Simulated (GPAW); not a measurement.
# How the form of the self-energy moves the gap of CaO (Fm-3m)

How much does the gap of CaO (Fm-3m) depend on the approximation to the self-energy?

Calculated with GPAW 26.7.0; PBE and many-body steps on it, plane waves.

**1. The structure**

It takes space group Fm-3m (No. 225, cubic). Conventional cell: a = 4.807 Å, b = 4.807 Å, c = 4.807 Å, α = 90.00°, β = 90.00°, γ = 90.00°. Nearest to Ca lie 6 O at 2.40 Å. O has 6 Ca at 2.40 Å nearest. Farther neighbours and most contacts between anions are not listed.

As a file:

```cif
data_structure
_symmetry_space_group_name_H-M 'Fm-3m'
_symmetry_Int_Tables_number 225
_cell_length_a 4.8071
_cell_length_b 4.8071
_cell_length_c 4.8071
_cell_angle_alpha 90.000
_cell_angle_beta 90.000
_cell_angle_gamma 90.000
_cell_volume 111.08
loop_
_atom_site_label
_atom_site_type_symbol
_atom_site_symmetry_multiplicity
_atom_site_Wyckoff_symbol
_atom_site_fract_x
_atom_site_fract_y
_atom_site_fract_z
_atom_site_occupancy
Ca1 Ca 4 a 0.00000 0.00000 0.00000 1
O1 O 4 b 0.50000 0.00000 0.00000 1
```

The cell and positions are those that the Materials Project relaxed with its own functionals (PBE, PBE+U or r2SCAN), kept fixed.

**2. Empty states on the mesh, 6×6×6 mesh, 155 bands**

This step: GPAW 26.7.0; DFT, PBE, plane waves, PAW.

The sums over transitions need many empty states on a uniform mesh; this step solves for them.

Input file run.py:

```python
import json
import numpy as np
from gpaw.mpi import world
from gpaw import GPAW

calc = GPAW('gs.gpw').fixed_density(kpts={'size': (6, 6, 6), 'gamma': True},
    parallel={'domain': 1, 'band': 1},
    txt='nscf.txt')
calc.diagonalize_full_hamiltonian(nbands=155)
calc.write('full.gpw', mode='all')
res = {}
kpts = calc.get_ibz_k_points()
res['kpts'] = kpts
res['eigenvalues'] = [calc.get_eigenvalues(kpt=k) for k in range(len(kpts))]
res['n_electrons'] = calc.get_number_of_electrons()

if world.rank == 0:
    with open('result.json', 'w') as f:
        json.dump(res, f, default=lambda x: x.tolist())
```

Run with:

```bash
$ mpirun -n 8 gpaw python run.py
```

Numbers of over 12 decimals in the logs are rounded to 6 here.

What it wrote:

```text
Diagonalizing LCAO Hamiltonian
Converting LCAO to pw mode
convergence criteria:
- Maximum integral of absolute [eigenst]ate change: 4e-08 eV^2 / valence electron
maximum number of iterations: 100

SCF iterations
|iter     |     time |      energy | eigst |  dens |
|iter:   1|  |             | +2.48 |       |
|iter:   2|  |             | +1.10 |       |
|iter:   3|  |             | +0.08 |       |
[...]
|iter:   7|  |             | -5.54 |       |
|iter:   8|  |             | -6.71 |       |
|iter:   9|  |             | -7.71c|       |
SCF steps: 9
  __  _  _
 | _ |_)|_||  |
 |__||  | ||/\| - 26.7.0

Input parameters:
  mode=PW(ecut=600.0),
  convergence={'density': 1e-06, 'bands': -3},
  gpts=array([20, 20, 20]),
  kpts=MonkhorstPack(size=(6, 6, 6), gamma=True),
  maxiter=100,
  nbands=15,
  occupations=Occupations(name='fermi-dirac', width=0.001, fixmagmom=False),
  parallel={'domain': 1, 'band': 1},
  xc=XC(name='PBE')
Matrix size: 941x941
# Writing to full.gpw (mode='all')
  [... matrices ...]

timing:  # [seconds]
  Total: 0.757  # ━━━━━━━━━━━━━━━━━━━━━━━━━━━━━━━━━━━━━━━━━━━━━━━━━━━━━━━━━━━
```

Elapsed: 3.7 s, on 8 MPI ranks of AMD EPYC 9R45, shared host; peak memory 1.1 GiB; 28 s of CPU time.

Numbers from this step:

| Item | Value |
| --- | --- |
| gap | 3.693 eV |
| k of the valence top | 0, 0, 0 |
| k of the conduction bottom | 0.5, 0.5, 0 |
| least direct gap | 4.066 eV |
| k points computed | 16 |
| lowest point of the top converged band, above the valence top | 163.1711 eV |

On this mesh the gap is 3.693 eV.

**3. G0W0, Godby-Needs plasmon pole**

Now the one-shot GW correction: screening in the RPA, then the self-energy of the levels asked for.

This step: G0W0 with a vertex from the rALDA kernel on PBE, plane waves, PAW.

Input file run.py:

```python
import json
import numpy as np
from gpaw.mpi import world
from gpaw.response.g0w0 import G0W0

gw = G0W0('full.gpw',
    filename='gw',
    kpts=[0, 12],
    bands=(6, 10),
    ecut=175,
    nbands=145,
    integrate_gamma='WS',
    ppa=True,
    xc='rALDA',
    fxc_mode=None,
    fxc_modes=['GWP', 'GWS', 'GWG'],
    do_GW_too=True)
gw.calculate()
res = {mode: {k: v for k, v in r.items() if k != 'sigma_eskwn'}
       for mode, r in gw.all_results.items()}

if world.rank == 0:
    with open('result.json', 'w') as f:
        json.dump(res, f, default=lambda x: x.tolist())
```

Run with:

```bash
$ mpirun -n 8 gpaw python run.py
```

What it wrote:

```text
Using integrator: PointIntegrator
FrequencyGridDescriptor(from 0.000+0.000j to 0.000+27.211j eV, 2 points)
Nonperiodic BCs:  [False False False]
Using integrator: PointIntegrator
FrequencyGridDescriptor(from 0.000+0.000j to 0.000+27.211j eV, 2 points)
Nonperiodic BCs:  [False False False]
  ___  _ _ _
 |   || | | |
 | | || | | |
 |__ ||_____|
 |___|

BZ k-points: Symmetries present (total): 48

  [... matrices ...]
216 k-points: 6 x 6 x 6 Monkhorst-Pack grid + [1/12,1/12,1/12]
16 k-points in the irreducible part of the Brillouin zone
       k-points in crystal coordinates                weights
   0:     0.00000000    0.00000000    0.00000000          1/216
   1:     0.16666667    0.16666667    0.00000000          6/216
   2:     0.16666667    0.16666667    0.16666667          8/216
   3:     0.33333333    0.16666667    0.16666667         12/216
   4:     0.33333333    0.33333333   -0.33333333         12/216
   5:     0.33333333    0.33333333    0.00000000          6/216
   6:     0.33333333    0.33333333    0.16666667         24/216
   7:     0.33333333    0.33333333    0.33333333          8/216
   8:     0.50000000    0.33333333   -0.33333333         24/216
   9:     0.50000000    0.33333333   -0.16666667         12/216
          ...
  15:     0.50000000    0.50000000    0.50000000          4/216

Distributing spins, k-points and bands (1 x 2 x 4) over 8 processes
Number of blocks: 1

Quasi particle states:
k-points (IBZ indices): [0, 12]
Band range: (6, 10)
  [... matrices ...]
Computational parameters:
Plane wave cut-off: 175 eV
Number of bands: 145
Coulomb cutoff: None
Broadening: 0.1 eV

fxc modes: GW, GWG, GWP, GWS
Kernel: rALDA
Using Godby-Needs plasmon-pole approximation:
  Fitting energy: i*E0, E0 = 1.000 Hartree
Summing all q:

Calculating screened Coulomb potential
No Coulomb truncation
FrequencyGridDescriptor(from 0.000+0.000j to 0.000+27.211j eV, 2 points)
Removing empty qpoint cache files...

Calculating chi0 body with:
    Ground state adapter containing:
    Number of spins: 1
    Number of kpoints: 216
    Number of irreducible kpoints: 16
    Number of completely occupied states: 8
    Number of partially occupied states: 8
    Occupied states memory: 0.9765625 M / cpu

    Linear response parametrization:
    q_c: [1.3877787807814457e-17, 1.3877787807814457e-17, 1.3877787807814457e-17]
    Number of frequency points: 2
    Planewave cutoff: 175.0
    Number of bands: 145
    Number of planewaves: 137
    Broadening (eta): 1e-06
    comm.size: 8
    kncomm.size: 8
    blockcomm.size: 1

    Memory estimate of potentially large arrays:
        chi0_wGG: 0.572784 M / cpu
Integrating chi0 body.

Symmetries of q_c:
    Direct symmetries (Uq -> q): 48
    Indirect symmetries (TUq -> q): 0
In total 48 allowed symmetries.

  [... matrices ...]
16 groups of equivalent kpoints. 92.592593% reduction.

Integral kind: response function
Integrating chi0 head and wings.

Symmetries of q_c:
    Direct symmetries (Uq -> q): 48
    Indirect symmetries (TUq -> q): 0
In total 48 allowed symmetries.

  [... matrices ...]
16 groups of equivalent kpoints. 92.592593% reduction.

Integral kind: response function wings
Calculating rALDA kernel at 175.0 eV cutoff
q point 0 complete
q point 1 complete
q point 2 complete
q point 3 complete
q point 4 complete
q point 5 complete
q point 6 complete
q point 7 complete
q point 8 complete
q point 9 complete
q point 10 complete
[... the further q-points ...]

Results:
f:      Occupation numbers
eps:     KS-eigenvalues [eV]
vxc:     KS vxc [eV]
exx:     Exact exchange [eV]
sigma:   Self-energies [eV]
dsigma:  Self-energy derivatives
Z:       Renormalization factors
qp:      QP-energies [eV]

k-point 0 (0): (0.000, 0.000, 0.000)                GWP
band       f     eps     vxc     exx   sigma  dsigma       Z      qp
                                                                  GWP
   6   1.000   4.774 -20.216 -25.441   4.101  -0.295   0.772   3.905
   7   1.000   4.774 -20.216 -25.441   4.101  -0.295   0.772   3.905
   8   0.000   9.507 -12.128  -7.580  -3.980  -0.193   0.838   9.982
   9   0.000  11.013 -14.936  -7.738  -4.777  -0.215   0.823  13.007
                                                                  GWS
   6   1.000   4.774 -20.216 -25.441   4.027  -0.260   0.793   3.823
   7   1.000   4.774 -20.216 -25.441   4.027  -0.260   0.793   3.823
[...]
GWG
[...]
GW
[...]
k-point 1 (12): (0.500, 0.500, 0.000)                GWP
band       f     eps     vxc     exx   sigma  dsigma       Z      qp
                                                                  GWP
[...]
GWS
[...]
GWG
[...]
GW
[...]
7   1.000   4.400 -19.820 -25.196   3.951  -0.270   0.787   3.278
   8   0.000   8.466 -12.155  -6.386  -4.076  -0.178   0.849   9.903
   9   0.000  12.797 -17.593 -10.005  -4.657  -0.210   0.827  15.220
```

It took 1.7 min on 8 MPI ranks; peak memory 3.7 GiB.

Numbers from this step:

```
gap with the vertex in the polarisability    : 5.847 eV
gap with the vertex in the self-energy       : 6.549 eV
gap with the vertex in both                  : 6.289 eV
G0W0 gap on the points computed              : 6.151 eV
least direct G0W0 gap on the computed points : 6.355 eV
Z at the valence top                         : 0.7857
Z at the conduction bottom                   : 0.8486
starting gap on the mesh                     : 3.693 eV
k of the valence top                         : 0, 0, 0
k of the conduction bottom                   : 0.5, 0.5, 0
```

The gap on the mesh goes from 3.69 eV to 6.15 eV, a correction of +2.46 eV.

**4. G0W0 with rALDA vertex**

run.py: that of step 3 with these lines changed.

```diff
@@ -9,4 +9,4 @@
     bands=(6, 10),
-    ecut=175,
-    nbands=145,
+    ecut=105,
+    nbands=67,
     integrate_gamma='WS',
@@ -14,5 +14,3 @@
     xc='rALDA',
-    fxc_mode=None,
-    fxc_modes=['GWP', 'GWS', 'GWG'],
-    do_GW_too=True)
+    fxc_mode='GWG')
 gw.calculate()
```

Run with:

```bash
$ mpirun -n 8 gpaw python run.py
```

What it wrote:

```text
Using integrator: PointIntegrator
FrequencyGridDescriptor(from 0.000+0.000j to 0.000+27.211j eV, 2 points)
Nonperiodic BCs:  [False False False]
Using integrator: PointIntegrator
FrequencyGridDescriptor(from 0.000+0.000j to 0.000+27.211j eV, 2 points)
Nonperiodic BCs:  [False False False]
  ___  _ _ _
 |   || | | |
 | | || | | |
 |__ ||_____|
 |___|

BZ k-points: Symmetries present (total): 48

  [... matrices ...]
216 k-points: 6 x 6 x 6 Monkhorst-Pack grid + [1/12,1/12,1/12]
16 k-points in the irreducible part of the Brillouin zone
       k-points in crystal coordinates                weights
   0:     0.00000000    0.00000000    0.00000000          1/216
   1:     0.16666667    0.16666667    0.00000000          6/216
   2:     0.16666667    0.16666667    0.16666667          8/216
[...]
9:     0.50000000    0.33333333   -0.16666667         12/216
          ...
  15:     0.50000000    0.50000000    0.50000000          4/216

Distributing spins, k-points and bands (1 x 2 x 4) over 8 processes
Number of blocks: 1

Quasi particle states:
k-points (IBZ indices): [0, 12]
Band range: (6, 10)
  [... matrices ...]
Computational parameters:
Plane wave cut-off: 105 eV
Number of bands: 67
Coulomb cutoff: None
Broadening: 0.1 eV

fxc modes: GWG
Kernel: rALDA
Using Godby-Needs plasmon-pole approximation:
  Fitting energy: i*E0, E0 = 1.000 Hartree
Summing all q:

Calculating screened Coulomb potential
No Coulomb truncation
FrequencyGridDescriptor(from 0.000+0.000j to 0.000+27.211j eV, 2 points)
Removing empty qpoint cache files...

Calculating chi0 body with:
    Ground state adapter containing:
    Number of spins: 1
    Number of kpoints: 216
    Number of irreducible kpoints: 16
    Number of completely occupied states: 8
[...]
Linear response parametrization:
    q_c: [1.3877787807814457e-17, 1.3877787807814457e-17, 1.3877787807814457e-17]
    Number of frequency points: 2
    Planewave cutoff: 105.0
    Number of bands: 67
    Number of planewaves: 65
    Broadening (eta): 1e-06
    comm.size: 8
    kncomm.size: 8
    blockcomm.size: 1

    Memory estimate of potentially large arrays:
        chi0_wGG: 0.128937 M / cpu
Integrating chi0 body.

Symmetries of q_c:
    Direct symmetries (Uq -> q): 48
    Indirect symmetries (TUq -> q): 0
In total 48 allowed symmetries.

  [... matrices ...]
16 groups of equivalent kpoints. 92.592593% reduction.

Integral kind: response function
Integrating chi0 head and wings.

Symmetries of q_c:
    Direct symmetries (Uq -> q): 48
    Indirect symmetries (TUq -> q): 0
In total 48 allowed symmetries.

  [... matrices ...]
16 groups of equivalent kpoints. 92.592593% reduction.

Integral kind: response function wings
Calculating rALDA kernel at 105.0 eV cutoff
q point 0 complete
q point 1 complete
q point 2 complete
[...]
q point 10 complete
q point 11 complete
[... the further q-points ...]

Results:
f:      Occupation numbers
eps:     KS-eigenvalues [eV]
vxc:     KS vxc [eV]
exx:     Exact exchange [eV]
sigma:   Self-energies [eV]
dsigma:  Self-energy derivatives
Z:       Renormalization factors
qp:      QP-energies [eV]

k-point 0 (0): (0.000, 0.000, 0.000)                GWG
band       f     eps     vxc     exx   sigma  dsigma       Z      qp
                                                                  GWG
   6   1.000   4.774 -20.216 -25.441   4.415  -0.275   0.784   4.138
   7   1.000   4.774 -20.216 -25.441   4.415  -0.275   0.784   4.138
   8   0.000   9.507 -12.128  -7.580  -3.384  -0.165   0.859  10.506
[...]
k-point 1 (12): (0.500, 0.500, 0.000)                GWG
band       f     eps     vxc     exx   sigma  dsigma       Z      qp
                                                                  GWG
[...]
8   0.000   8.466 -12.155  -6.386  -3.638  -0.165   0.858  10.295
   9   0.000  12.797 -17.593 -10.005  -4.327  -0.194   0.837  15.528
```

Run time: 19 s. Hardware: 8 MPI ranks; peak memory 2.8 GiB.

This step gave:

* quasiparticle gap on the points computed: 6.157 eV
* least direct quasiparticle gap on the computed points: 6.368 eV
* Z at the valence top: 0.7842
* Z at the conduction bottom: 0.8582
* starting gap on the mesh: 3.693 eV
* k of the valence top: 0, 0, 0
* k of the conduction bottom: 0.5, 0.5, 0

Against G0W0 in GPAW (6×6×6 mesh, 145 bands, screening to 175 eV, Godby-Needs plasmon pole), the gap moves by +0.006 eV.

**5. Side by side**

Times are wall times on 8 MPI ranks of AMD EPYC 9R45, shared host, good to a factor of about two.

```
                           run   mesh  bands  screening cutoff (eV)  DFT gap (eV)  gap on the mesh (eV)  direct (eV)     time
G0W0, Godby-Needs plasmon pole  6×6×6    145                    175         3.693                 6.151        6.355  1.7 min
        G0W0 with rALDA vertex  6×6×6     67                    105         3.693                 6.157        6.368     19 s
```

**6. What came out**

```
G0W0, Godby-Needs plasmon pole : 6.151 eV
G0W0 with rALDA vertex         : 6.157 eV
known limits                   : not at the basis limit
```

In words: G0W0 with rALDA vertex: +0.006 eV against G0W0, Godby-Needs plasmon pole, at other bands or cutoff, so not like for like. With the rALDA kernel as a vertex the gap is 5.85 eV (in the polarisability), 6.55 eV (in the self-energy) and 6.29 eV (in both), against 6.15 eV without. Bands and cutoff are finite, so the gap is not at the basis limit. The miss can reach some tenths of an eV and take either sign; the mesh is an error of its own. These stock PAW sets were not made for GW. In the G0W0 runs levels were corrected at 2 k points alone, so a gap called «on the mesh» is the least over those, and an edge elsewhere would be missed.

[Paths, hosts, dates, memory and timing lines, banners, echoed tables and standing remarks are left out of the program output.]

[Logs are printed without paths, hosts, clocks, repeated set-up lines and the standing remarks that a program may print on its own settings, such as how far it seeks lower states.]

[Runs of the session that timed out or met a known fault of the program may be left out.]

[Hosts, paths, dates, database ids (printed as entryN), source tags and the programs' standing remarks are cut or masked in the printed files.]
